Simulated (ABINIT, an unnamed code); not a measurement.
# Cs2LiGaF6 (P-3m1): G0W0 on several meshes in ABINIT, part 2 of 2

How does the mesh move the gap of Cs2LiGaF6 (P-3m1)?

ABINIT 10.8.3; LDA and many-body steps on it, plane waves. Known limits of the many-body steps: not at the basis limit; no spin-orbit coupling; coarse k mesh.

So far. Step 4 (3×3×2): The gap on the mesh goes from 5.99 eV to 10.08 eV, a correction of +4.08 eV. Step 5 (Empty states on the mesh, 3×3×4 mesh, 165 bands): On this mesh the gap is 5.993 eV.

## (7) 3×3×4

This step: G0W0 on LDA, plane waves, norm-conserving pseudopotentials.

The input, run.abi:

```
acell 3*1.0 Angstrom
rprim 
  6.248999999972 0.000000000007 0.000000000000
  -3.124499999992 5.411792748221 0.000000000000
  0.000000000000 0.000000000000 5.086000000000
ntypat 4
znucl 55 3 31 9
natom 10
typat 1 1 2 3 4 4 4 4 4 4
xred 
  0.333333333333 0.666666666667 0.269900000000
  0.666666666667 0.333333333333 0.730100000000
  0.000000000000 0.000000000000 0.500000000000
  0.000000000000 0.000000000000 0.000000000000
  0.139000000000 0.278000000000 0.761800000000
  0.722000000000 0.861000000000 0.761800000000
  0.139000000000 0.861000000000 0.761800000000
  0.278000000000 0.139000000000 0.238200000000
  0.861000000000 0.722000000000 0.238200000000
  0.861000000000 0.139000000000 0.238200000000
pp_dirpath "pseudos"
pseudos "Cs.upf, Li.upf, Ga.upf, F.upf"
ecut 45
ngkpt 3 3 4
nshiftk 1
shiftk 0 0 0
kptopt 1
chksymbreak 0
istwfk *1
occopt 1
irdwfk 1
optdriver 4
nband 151
gwcalctyp 0
ecutsigx 45
symsigma 1
nkptgw 1
kptgw 
  0.0000000000 0.0000000000 0.0000000000
bdgw 
  40 44
ecuteps 5.2
irdscr 1
ppmodel 1
indata_prefix "in"
outdata_prefix "out"
tmpdata_prefix "tmp"
```

Launch:

```
> OMP_NUM_THREADS=1 mpirun -n 4 abinit run.abi > log
```

Numbers of over 12 decimals in the logs are rounded to 6 here.

What it wrote:

```text
.Version 10.8.3 of ABINIT. v10.8.2 released Aug 2026.

 Symmetries : space group P-3 m 1 (#164); Bravais hP (primitive hexag.)
[... echo of the input left out ...]
== DATASET  1 ==================================================================
-   mpi_nproc: 4, omp_nthreads: 1 (-1 if OMP is not activated)

--- !DatasetInfo
iteration_state: {dtset: 1, }
dimensions: {natom: 10, nkpt: 10, mband: 151, nsppol: 1, nspinor: 1, nspden: 1, mpw: 16782, }
cutoff_energies: {ecut:  45.0, pawecutdg:  -1.0, }
electrons: {nelect:   8.40000000E+01, charge:   0.00000000E+00, occopt:   1.00000000E+00, tsmear:   1.00000000E-02, }

 SIGMA: Calculation of the GW corrections

 Based on a program developped by R.W. Godby, V. Olevano, G. Onida, and L. Reining.
 Incorporated in ABINIT by V. Olevano, G.-M. Rignanese, and M. Torrent.
.Using double precision arithmetic ; gwpc =  8

[... cell and pseudopotentials left out ...]
--------------------------------------------------------------------------------

 ==== K-mesh for the wavefunctions ====
 Number of points in the irreducible wedge :    10
[... list of points left out ...]
 Together with 12 symmetry operations and time-reversal symmetry
 yields    36 points in the full Brillouin Zone.

 ==== Q-mesh for screening function ====
 Number of points in the irreducible wedge :    10
[... list of points left out ...]
 Together with 12 symmetry operations and time-reversal symmetry
 yields    36 points in the full Brillouin Zone.

 vcoul_init : cutoff-mode = AUXILIARY_FUNCTION
 q-points for optical limit:   1
     1)      0.000010    0.000020    0.000030
 setmesh: FFT mesh size selected  =    64x   64x   60
          total number of points  =       245760

 Number of electrons calculated from density =   84.0000; Expected =   84.0000
[...]
number of q-points in IBZ                          10
 number of symmetry operations                      12
 number of k-points in BZ                           36
 number of q-points in BZ                           36
 number of frequencies for dSigma/dE                 9
 frequency step for dSigma/dE [eV]                0.25
 number of omega for Sigma on real axis              0
 max omega for Sigma on real axis  [eV]           0.00
 zcut for avoiding poles [eV]                     0.10

 EPSILON^-1 parameters (SCR file):
 dimension of the eps^-1 matrix on file            645
 dimension of the eps^-1 matrix used               645
 number of plane-waves for wavefunctions         16679
 number of bands                                   151
 number of q-points in IBZ                          10
 number of frequencies                               2
 number of real frequencies                          1
 number of imag frequencies                          1

 matrix elements of self-energy operator (all in [eV])

 Perturbative Calculation

--- !SelfEnergy_ee
iteration_state: {dtset: 1, }
kpoint     : [   0.000,    0.000,    0.000, ]
spin       : 1
KS_gap     :    5.993
QP_gap     :   10.105
Delta_QP_KS:    4.112
data: !SigmaeeData |
     Band     E0 <VxcDFT>   SigX SigC(E0)      Z dSigC/dE  Sig(E)    E-E0       E
       40  -0.751 -22.267 -30.141   5.497   0.797  -0.255 -24.161  -1.894  -2.645
       41  -0.751 -22.267 -30.141   5.497   0.797  -0.255 -24.161  -1.894  -2.645
       42  -0.612 -22.365 -30.366   5.637   0.795  -0.259 -24.243  -1.878  -2.490
       43   5.381 -12.794  -7.875  -2.366   0.875  -0.143 -10.560   2.234   7.615
       44   7.752  -8.880  -4.177  -2.591   0.886  -0.128  -7.008   1.872   9.623

== END DATASET(S) ==============================================================
================================================================================

 -outvars: echo values of variables after computation  --------
           etotal      0.0000000000E+00
            nband         151
             nkpt          10
          spgroup         164
 [... the other variables as echoed above ...]

 Calculation completed.
```

Numbers from this step:

```
G0W0 gap on the points computed              : 10.11 eV
starting gap on the mesh                     : 5.993 eV
k of the valence top                         : 0, 0, 0
k of the conduction bottom                   : 0, 0, 0
Z at the valence top                         : 0.795
Z at the conduction bottom                   : 0.875
least direct G0W0 gap on the computed points : 10.11 eV
```

Against G0W0 in ABINIT (3×3×2 mesh, 151 bands, screening to 141.5 eV, Godby-Needs plasmon pole), the gap moves by +0.029 eV.

## (8) Side by side

| run | mesh | bands | screening cutoff (eV) | DFT gap (eV) | gap on the mesh (eV) | direct (eV) | ε∞ used |
| --- | --- | --- | --- | --- | --- | --- | --- |
| 3×3×2 | 3×3×2 | 151 | 141.5 | 5.993 | 10.076 | 10.076 | 2.19 |
| 3×3×4 | 3×3×4 | 151 | 141.5 | 5.993 | 10.105 | 10.105 | 2.19 |

## (9) What came out

```
3×3×2        : 10.076 eV
3×3×4        : 10.105 eV
known limits : not at the basis limit; no spin-orbit coupling; coarse k mesh
```

In words: 3×3×4: +0.029 eV against 3×3×2. Bands and cutoff are finite, so the gap is not at the basis limit. The miss can reach some tenths of an eV and take either sign; the mesh is an error of its own. In the G0W0 runs levels were corrected at 1 k point alone, so a gap called «on the mesh» is the least over those, and an edge elsewhere would be missed. The 3×3×2 mesh is coarse for this cell, which bears on the long-range parts of exchange and screening. The many-body steps are scalar-relativistic: spin-orbit coupling is not in them.

[Paths, hosts, dates, memory and timing lines, banners, echoed tables and standing remarks are left out of the program output.]

[Logs are printed without paths, hosts, clocks, repeated set-up lines and the standing remarks that a program may print on its own settings, such as how far it seeks lower states.]

[Runs of the session that timed out or met a known fault of the program may be left out.]

[Hosts, paths, dates, database ids (printed as entryN), source tags and the programs' standing remarks are cut or masked in the printed files.]

[G0W0 gaps are taken among the corrected bands and points alone; a level outside them can change the order at an edge.]

[Where the unnamed code stands beside ABINIT at settings called matched, ABINIT's density can come from a denser mesh and the files from another edition; pairs whose starting gaps differed by over 0.03 eV were left out, so agreement reads better than it is.]
